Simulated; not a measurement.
# Collinear magnetic orders of hypothetical GdOsC2

Does hypothetical GdOsC2 prefer parallel or opposed moments?

Program: an electronic-structure code. Level of theory: PBE with U = 6 eV on Gd f; plane-wave spin-polarised DFT, collinear, default PAW files, relaxation of atoms and cell. Results are calculated unless marked as measured.

**1. The structure**

The structure is orthorhombic, space group Amm2 (No. 38). The conventional cell has a = 3.750 Å, b = 4.619 Å, c = 6.073 Å, α = 90.00°, β = 90.00°, γ = 90.00°. Gd has 8 C at 2.68 to 2.76 Å nearest. Nearest to Os lie 4 C at 1.97 to 2.01 Å. Nearest to C lie 1 C at 1.42 Å and 2 Os at 1.97 to 2.01 Å and 4 Gd at 2.68 to 2.76 Å. invented: GdFeC2 (Amm2) with Os for Fe. Farther neighbours are not listed.

**2. A first, coarse relaxation**

Cell and atoms are relaxed together, until forces and stress fall under their thresholds.

The input, input.yaml:

```yaml
crystal:
  lattice:
    - [3.749633, 0.0, 0.0]
    - [0.0, 2.309446, 3.036351]
    - [0.0, -2.309446, 3.036351]
  atoms:
    - { symbol: Gd, position: [0.0, 0.9937042, 0.9937042], spin: 7.0 }
    - { symbol: Os, position: [0.5, 0.39068256, 0.39068256] }
    - { symbol: C, position: [0.5, 0.546202, 0.85440875] }
    - { symbol: C, position: [0.5, 0.85440875, 0.546202] }
magnetization:
  spin_polarized: true
kpoints:
  mp_grid: { grid: [8, 8, 8] }
hamiltonian:
  xc: pbe
  hubbard: { sites: [{ species: Gd, l: f, u_eff: 6.0 }] }
scf:
  occupations: { method: fermi_dirac, width: 0.15 }
  lower_state_search: "off"
relax:
  adjacent_minimum: "off"
  f_tol: 0.05
  max_steps: 40
  cell: { stress_tol: 0.5 }
```

Command:

```bash
dft run input.yaml --threads 2 --pin off --max-ram 5120MiB --backend cpu --events-out ev --progress --plain --runs-dir out
```

Numbers of over 12 decimals in the logs are rounded to 6 here.

The program printed:

```text
Gd: projections on atomic orbitals take those of the free atom [Kr 4d10] 4f7 5s2 5p6 5d1 6s2, of charge +0.00 (hamiltonian.pseudopotentials.projection_atoms); the dataset's partial waves leave at most 2.5e-4 of an orbital's norm unspanned inside its sphere
Os: projections on atomic orbitals take those of the free atom [Kr 4d10 4f14] 5s2 5p6 5d6 6s2, of charge +0.00 (hamiltonian.pseudopotentials.projection_atoms); the dataset's partial waves leave at most 7.8e-5 of an orbital's norm unspanned inside its sphere
C: projections on atomic orbitals take those of the free atom [He] 2s2 2p2, of charge +0.00 (hamiltonian.pseudopotentials.projection_atoms); the dataset's partial waves leave at most 3.7e-9 of an orbital's norm unspanned inside its sphere
Engine: dft, aarch64-unknown-linux-gnu
Pseudopotentials: kind: paw
Pseudopotential: Gd, paw, valence charge 18, recommended cutoff 420 eV (normal), Gd.paw
Pseudopotential: Os, paw, valence charge 16, recommended cutoff 420 eV (normal), Os.paw
Pseudopotential: C, paw, valence charge 4, recommended cutoff 420 eV (normal), C.paw
Functional definition: PBE
  parameter kappa = 0.804
  parameter beta = 0.066725
  exchange = pbe_x(kappa = kappa, mu = beta*pi^2/3)
  correlation = pbe_c(beta = beta)
Crystal: 4 atoms, lattice volume = 52.587 Å³
Basis set: ecut = 420 eV, 1025 PW (Γ), exchange–correlation on 54×54×54 points (8 copies of the dense FFT grid, shifted against one another)
Bands: 30, of which v1, the nominal top of the filled ones, is band 21 counted from 1 (20 counted from 0)
Symmetry: 4 space group operations
Space group: Amm2 (ITA 38), of the structure as read, at distance tolerance 3.7e-5 Å
Magnetic group: BNS 38.187 (UNI 285), of the structure as read, at distance tolerance 3.7e-5 Å
k-points: 105 of 512 (time reversal used)
Non-local potential: Gd, projectors of the file, l = 0: 3, l = 1: 2, l = 2: 2, l = 3: 3
Non-local potential: Os, projectors of the file, l = 0: 3, l = 1: 2, l = 2: 2, l = 3: 1
Non-local potential: C, projectors of the file, l = 0: 2, l = 1: 2, l = 2: 1
PAW form: soft (Blöchl's): semilocal exchange-correlation on the pseudo side does not see the compensation charge
PAW one-centre angular grid: Gd, 590 points (default); XC on 64 Gauss nodes
PAW one-centre angular grid: Os, 590 points (default); XC on 64 Gauss nodes
PAW one-centre angular grid: C, 110 points (default); XC on 64 Gauss nodes
Initial density: superposition of atomic densities (chi_scale 0.1, normalization cell, long waves kept (reshape's long-wave potential 0.00 eV rms))
Starting moments: Σ|m| = 7 μB on 1 of 4 sites
Initial wavefunctions: pseudopotential atomic-orbital guess
Functional: x = pbe(κ = 0.804, μ = 0.219515), c = pbe(β = 0.066725)
SCF iter   1: F=—  HF=-21216.415411 eV  |F-HF|=—  |Δ(HF+E_count)|=         —  Δρ=2.29e-1 (↑2.04e-1 ↓2.29e-1)  dr2=6.91e0  dr2_m=2.14e1  M=7.409 μB ∫|m|=7.544 μB  β_m=1.00  ethr=3.10e-3  ⟨swp⟩=5.4  Hψ=23039  notcnv=0
preconditioner: auto → Kerker (q_TF=auto, 2.628 Å⁻¹)  [metal: Δε(μ)=0.009 eV  Ē_g=11.908 eV  σ=0.150 eV  W_gap=0.01  n_scr=16 (ndim 8)  ℏωp=29.0 eV  f_vac=0.000  D(μ)=2.23/eV (n_scr^D=22)]
spin=Collinear: Kerker preconditioning applied to the charge; magnetization (m = ρ↑ − ρ↓) channel mixes plain (no charge-response kernel on spin).
SCF iter   2: F=—  HF=-21211.605660 eV  |F-HF|=—  |Δ(HF+E_count)|=    4.81e0  Δρ=3.56e-2 (↑2.72e-2 ↓3.56e-2)  dr2=1.43e0  dr2_m=1.21e-1  M=7.119 μB ∫|m|=7.304 μB  β_m=1.00  ethr=3.10e-3  ⟨swp⟩=2.7  Hψ=14400  notcnv=0
SCF iter   3: F=—  HF=-21214.745897 eV  |F-HF|=—  |Δ(HF+E_count)|=    3.14e0  Δρ=1.26e-2 (↑1.26e-2 ↓1.18e-2)  dr2=2.39e-1  dr2_m=1.20e-3  M=7.055 μB ∫|m|=7.224 μB  β_m=1.00  ethr=3.10e-3  ⟨swp⟩=2.1  Hψ=11300  notcnv=0
[...]
relax step   1: F+E_penalty+E_count = -21218.42672505 eV  Δ(F+E_penalty+E_count) = +0.000e0 eV  max|allowed force component| = 1.368e0 eV/Å  Δτ_max = 0.0000 Å  P = +17.801 GPa  Ω = 52.587 Å³  (15 SCF iters, dr2 threshold 1.00e-7 eV, accepted)
[...]
relax step   2: F+E_penalty+E_count = -21218.65351180 eV  Δ(F+E_penalty+E_count) = -2.268e-1 eV  max|allowed force component| = 8.313e-1 eV/Å  Δτ_max = 0.0303 Å  P = -2.611 GPa  Ω = 58.061 Å³  energy of the carried Pulay correction = -7.677e-3 eV  (8 SCF iters, dr2 threshold 4.00e-7 eV, accepted)
[...]
relax step   4: F+E_penalty+E_count = -21218.68102079 eV  Δ(F+E_penalty+E_count) = -5.903e-3 eV  max|allowed force component| = 2.895e-1 eV/Å  Δτ_max = 0.0098 Å  P = -0.023 GPa  Ω = 56.896 Å³  energy of the carried Pulay correction = -6.107e-3 eV  (6 SCF iters, dr2 threshold 4.00e-7 eV, accepted)
[...]
relax step   6: F+E_penalty+E_count = -21218.68424335 eV  Δ(F+E_penalty+E_count) = -7.216e-4 eV  max|allowed force component| = 3.209e-3 eV/Å  Δτ_max = 0.0024 Å  P = -0.017 GPa  Ω = 57.021 Å³  energy of the carried Pulay correction = -6.277e-3 eV  (5 SCF iters, dr2 threshold 4.00e-7 eV, accepted)
[...]
relax step   7: F+E_penalty+E_count = -21218.69289937 eV  Δ(F+E_penalty+E_count) = -8.656e-3 eV  max|allowed force component| = 4.489e-3 eV/Å  Δτ_max = 0.0000 Å  P = +0.173 GPa  Ω = 57.021 Å³  stress off target by 2.56e-1 GPa  SCF on the basis re-selected at this cell (its energy is not comparable with the rows above)  (5 SCF iters)
basis re-selected at this cell: Δ(F+E_penalty+E_count) = -8.656e-3 eV, ΔP = +0.190 GPa vs the last step (what re-selecting the basis moved, of the pressure what is left beyond the Pulay correction that the steps carried, after the strain that the cell walked since its last selection, with what the two solves' SCF thresholds leave and, on support functions, any second-order correction that the steps lacked; it is no m [...]
SCF converged after 5 iterations
Magnetization: 7.0709 μB (24.5355 up, 17.4645 down)
Absolute magnetization: 7.2284 μB (∫|ρ↑−ρ↓|, with the PAW one-centre terms)
Spin contamination: 0.1253 ħ² per cell (⟨S²⟩ above its minimum at these occupations)
Per-site moments (μB) at R_I (Å): [(6.998216, 1.126592), (-0.026028, 0.826712), (-0.00915251, 0.584439), (-0.00915251, 0.584439)]
Free energy (F): -21218.692899 eV
Harris-Foulkes:  -21218.692899 eV  (|F-HF|=8.62e-10)
Internal energy: -21218.555254 eV  (E = F + TS)
E sigma→0 (E₀):  -21218.624077 eV
Entropy (-TS):   -0.137646 eV (-34.411 meV/atom)
Fermi energy:    16.126172 eV
--- Per-component energies (eV) ---
  E_band       = -146.285290
  E_kinetic    = 1145.371455
  E_local      = -3249.546477  (includes V_loc(G=0)·N_el)
  E_nonlocal   = 337.277897
  E_hartree    = 1311.434903
  E_xc         = -597.418072
  E_vxc        = -657.770798  (∫ρ·V_xc dr)
  E_hubbard    = 0.121856  (on-site DFT+U / exact-exchange correction)
  E_vhub       = -20.852038  (the Hubbard potential's part of the band-sum identity)
  E_paw        = -15657.364425  (= ΣΔE_a)
  E_vpaw       = -323.636018  (= ΣTr[D̂ρ^β])
  E_aug_tail   = -0.000068  (compensation charges beyond the density's cutoff)
  E_ewald      = -4508.432322
  E_smearing   = -0.137646  (= −TS)
  E_closure    = 0.000000  (closes the sum)
  Σ components = -21218.692899   (vs F -21218.692899, Δ=0.00e0)
--- Forces (eV/Å), atoms counted from 1 ---
  atom   1  Gd     0.00000000     0.00000000     0.00448776
  atom   2  Os     0.00000000     0.00000000     0.00061519
  atom   3  C      0.00000000     0.00243445    -0.00255352
  atom   4  C      0.00000000    -0.00243445    -0.00255352
  max |Σ_I F_I| component: 4.08e-6 eV/Å
--- Stress (GPa, compression-positive) ---
        0.256161       0.000000       0.000000
        0.000000       0.098136      -0.000000
        0.000000      -0.000000       0.163504
  P = ⅓ Tr σ = 0.1726 GPa (1.726 kbar)
Occupation matrices written to <dir>
--- Relaxed structure (6 steps of the walk, 6 accepted, 1 SCFs on fresh bases) ---
  F+E_penalty+E_count = -21218.69289937 eV   max|allowed force component| = 4.489e-3 eV/Å   (the final SCF, on the basis selected at the relaxed cell)
  cell:  # Å, volume = 57.0206 Å³
    - [3.876784, -6.604876003663735e-18, -1.0490909304587041e-17]
    - [-1.2563279506300845e-17, 2.382729, 3.086424]
    - [-4.427227542198121e-18, -2.382729, 3.086424]
  atoms:
    - { symbol: Gd, position: [0, 0.993980, 0.993980] }
    - { symbol: Os, position: [0.5, 0.382633, 0.382633] }
    - { symbol: C, position: [0.5, 0.555537, 0.852848] }
    - { symbol: C, position: [0.5, 0.852848, 0.555537] }
```

The job ended after 2 min (2 threads of Arm Neoverse V2, shared host; peak memory 0.74 GiB; 3.8 min of CPU time).

Step by step:

```
step  energy less that of the first step (eV)  largest force component (eV/Å)  pressure (GPa)  volume (Å³)
   1                                   0.0000                          1.3682           17.80        52.59
   2                                  -0.2268                          0.8313           -2.61        58.06
   3                                  -0.2484                          0.5407           -0.73        57.15
   4                                  -0.2543                          0.2895           -0.02        56.90
   5                                  -0.2568                          0.1746            0.61        56.92
   6                                  -0.2575                          0.0032           -0.02        57.02
  7*                                  -0.2662                          0.0045            0.17        57.02
```

Relaxation steps marked * repeat the geometry before them on a plane-wave basis chosen anew for their cell, so energy and pressure can jump there.

Forces are held to the 4 operations that the run works with; a distortion that breaks them can't arise in this run.

```
conventional cell, symmetrised  before  after  change
                         a (Å)   3.750  3.877  +3.4 %
                         b (Å)   4.619  4.765  +3.2 %
                         c (Å)   6.073  6.173  +1.6 %
              volume (Å³/atom)   13.15  14.26  +8.4 %
```

The atoms that moved most (Å, as changes of fractional coordinates times the final cell):

```
atom     dx      dy      dz  length
 Os2  0.000   0.000  -0.050   0.050
  C3  0.000   0.026   0.024   0.035
  C4  0.000  -0.026   0.024   0.035
```

Final coordinates:

```xyz
4
Lattice="3.8768 0.0000 0.0000 0.0000 2.3827 3.0864 0.0000 -2.3827 3.0864" Properties=species:S:1:pos:R:3 pbc="T T T"
Gd    0.0000    0.0000    6.1357
Os    1.9384    0.0000    2.3619
C     1.9384   -0.7084    4.3469
C     1.9384    0.7084    4.3469
```

The relaxation ends with a largest force component of 0.0045 eV/Å and a pressure of 0.17 GPa.

**3. Relaxation**

This relaxation starts from the cell in which the run before ended, with a plane-wave basis chosen for that cell.

input.yaml, the sections that differ from step 2:

```yaml
crystal:
  lattice:
    - [3.87678415, 0.0, 0.0]
    - [0.0, 2.38272904, 3.08642433]
    - [0.0, -2.38272904, 3.08642433]
  atoms:
    - { symbol: Gd, position: [0.0, 0.9939803, 0.9939803], spin: 7.0 }
    - { symbol: Os, position: [0.5, 0.3826329, 0.3826329] }
    - { symbol: C, position: [0.5, 0.55553671, 0.8528476] }
    - { symbol: C, position: [0.5, 0.8528476, 0.55553671] }
kpoints:
  mp_grid: { grid: [10, 10, 10] }
relax:
  adjacent_minimum: "off"
  f_tol: 0.01
  max_steps: 60
  cell: {}
# magnetization, hamiltonian, scf: as in step 2
```

The program printed:

```text
[...]
Crystal: 4 atoms, lattice volume = 57.021 Å³
Basis set: ecut = 420 eV, 1137 PW (Γ), exchange–correlation on 54×54×54 points (8 copies of the dense FFT grid, shifted against one another)
Bands: 30, of which v1, the nominal top of the filled ones, is band 21 counted from 1 (20 counted from 0)
Symmetry: 4 space group operations
[...]
k-points: 186 of 1000 (time reversal used)
[...]
Starting moments: Σ|m| = 7 μB on 1 of 4 sites
[...]
SCF iter   1: F=—  HF=-21216.597979 eV  |F-HF|=—  |Δ(HF+E_count)|=         —  Δρ=2.18e-1 (↑1.97e-1 ↓2.18e-1)  dr2=6.93e0  dr2_m=2.14e1  M=7.418 μB ∫|m|=7.600 μB  β_m=1.00  ethr=3.10e-3  ⟨swp⟩=5.5  Hψ=40692  notcnv=0
[...]
SCF iter  13: F=-21218.695405 eV  HF=-21218.695406 eV  |F-HF|=7.70e-9  |Δ(HF+E_count)|=   2.87e-8  Δρ=2.92e-6 (↑2.53e-6 ↓2.92e-6)  dr2=2.74e-8  dr2_m=2.79e-10  M=7.073 μB ∫|m|=7.228 μB  ethr=2.38e-10  ⟨swp⟩=5.0  Hψ=39068  notcnv=0
SCF 1 converged in 13 iterations: F = -21218.695405 eV  dr2 = 2.74e-8
[...]
relax step   1: F+E_penalty+E_count = -21218.69540550 eV  Δ(F+E_penalty+E_count) = +0.000e0 eV  max|allowed force component| = 7.935e-3 eV/Å  Δτ_max = 0.0000 Å  P = +0.145 GPa  Ω = 57.021 Å³  (13 SCF iters, dr2 threshold 1.00e-7 eV, accepted)
[...]
relax step   2: F+E_penalty+E_count = -21218.69506953 eV  Δ(F+E_penalty+E_count) = +3.360e-4 eV  max|allowed force component| = 1.225e-2 eV/Å  Δτ_max = 0.0005 Å  P = -0.280 GPa  Ω = 57.223 Å³  energy of the carried Pulay correction = -2.776e-4 eV  (5 SCF iters, dr2 threshold 1.27e-7 eV, rejected (line search))
[...]
relax step   4: F+E_penalty+E_count = -21218.69547211 eV  Δ(F+E_penalty+E_count) = -1.184e-4 eV  max|allowed force component| = 3.349e-3 eV/Å  Δτ_max = 0.0000 Å  P = -0.018 GPa  Ω = 57.104 Å³  stress off target by 3.82e-2 GPa  SCF on the basis re-selected at this cell (its energy is not comparable with the rows above)  (4 SCF iters)
[...]
SCF converged after 4 iterations
Magnetization: 7.0739 μB (24.5369 up, 17.4631 down)
Absolute magnetization: 7.2285 μB (∫|ρ↑−ρ↓|, with the PAW one-centre terms)
[...]
Per-site moments (μB) at R_I (Å): [(6.999194, 1.127659), (-0.025231, 0.826762), (-0.00907076, 0.584403), (-0.00907076, 0.584403)]
Free energy (F): -21218.695472 eV
[...]
Internal energy: -21218.560818 eV  (E = F + TS)
E sigma→0 (E₀):  -21218.628145 eV
Entropy (-TS):   -0.134654 eV (-33.663 meV/atom)
Fermi energy:    16.107910 eV
[...]
--- Forces (eV/Å), atoms counted from 1 ---
  atom   1  Gd     0.00000000     0.00000000     0.00216598
  atom   2  Os     0.00000000     0.00000000    -0.00104374
  atom   3  C      0.00000000     0.00334940    -0.00056051
  atom   4  C      0.00000000    -0.00334940    -0.00056051
  max |Σ_I F_I| component: 1.23e-6 eV/Å
--- Stress (GPa, compression-positive) ---
        0.004421       0.000000       0.000000
        0.000000      -0.038199      -0.000000
        0.000000      -0.000000      -0.020654
  P = ⅓ Tr σ = -0.0181 GPa (-0.181 kbar)
Occupation matrices written to <dir>
--- Relaxed structure (3 steps of the walk, 2 accepted, 1 SCFs on fresh bases) ---
[...]
cell:  # Å, volume = 57.1035 Å³
    - [3.882216, 0, -3.0027755708719125e-19]
    - [-2.468043051015121e-19, 2.382869, 3.086406]
    - [-2.3131566345380247e-19, -2.382869, 3.086406]
  atoms:
    - { symbol: Gd, position: [0, 0.994108, 0.994108] }
    - { symbol: Os, position: [0.5, 0.382585, 0.382585] }
    - { symbol: C, position: [0.5, 0.555515, 0.852790] }
    - { symbol: C, position: [0.5, 0.852790, 0.555515] }
```

It took 2.2 min on 2 threads; peak memory 1 GiB.

The steps of the relaxation:

```
step  energy less that of the first step (eV)  largest force component (eV/Å)  pressure (GPa)  volume (Å³)
   1                                   0.0000                          0.0079            0.15        57.02
   2                                   0.0003                          0.0123           -0.28        57.22
   3                                   0.0001                          0.0033           -0.02        57.10
  4*                                  -0.0001                          0.0033           -0.02        57.10
```

Relaxation steps marked * repeat the geometry before them on a plane-wave basis chosen anew for their cell, so energy and pressure can jump there. Relaxation step 2 was tried and not accepted.

The run keeps the 4 symmetry operations that it works with, so distortions that break them were not tested.

```
conventional cell, symmetrised  before  after  change
                         a (Å)   3.877  3.882  +0.1 %
                         b (Å)   4.765  4.766  +0.0 %
                         c (Å)   6.173  6.173  -0.0 %
              volume (Å³/atom)   14.26  14.28  +0.1 %
```

The cell grew by 0.1 % in volume.

(Continued in part 2 of 2.)

[Logs and program files are shortened in this print: banners, set-up blocks, solver, clock and traceback lines can be left out without a mark of their own.]

[Logs are printed without paths, hosts, clocks, repeated set-up lines and the standing remarks that a program may print on its own settings, such as how far it seeks lower states.]

[Hosts, paths, dates, database ids (printed as entryN), source tags and the programs' standing remarks are cut or masked in the printed files.]

[Where a cell is said to come from a database of computed structures, the database is the Materials Project.]
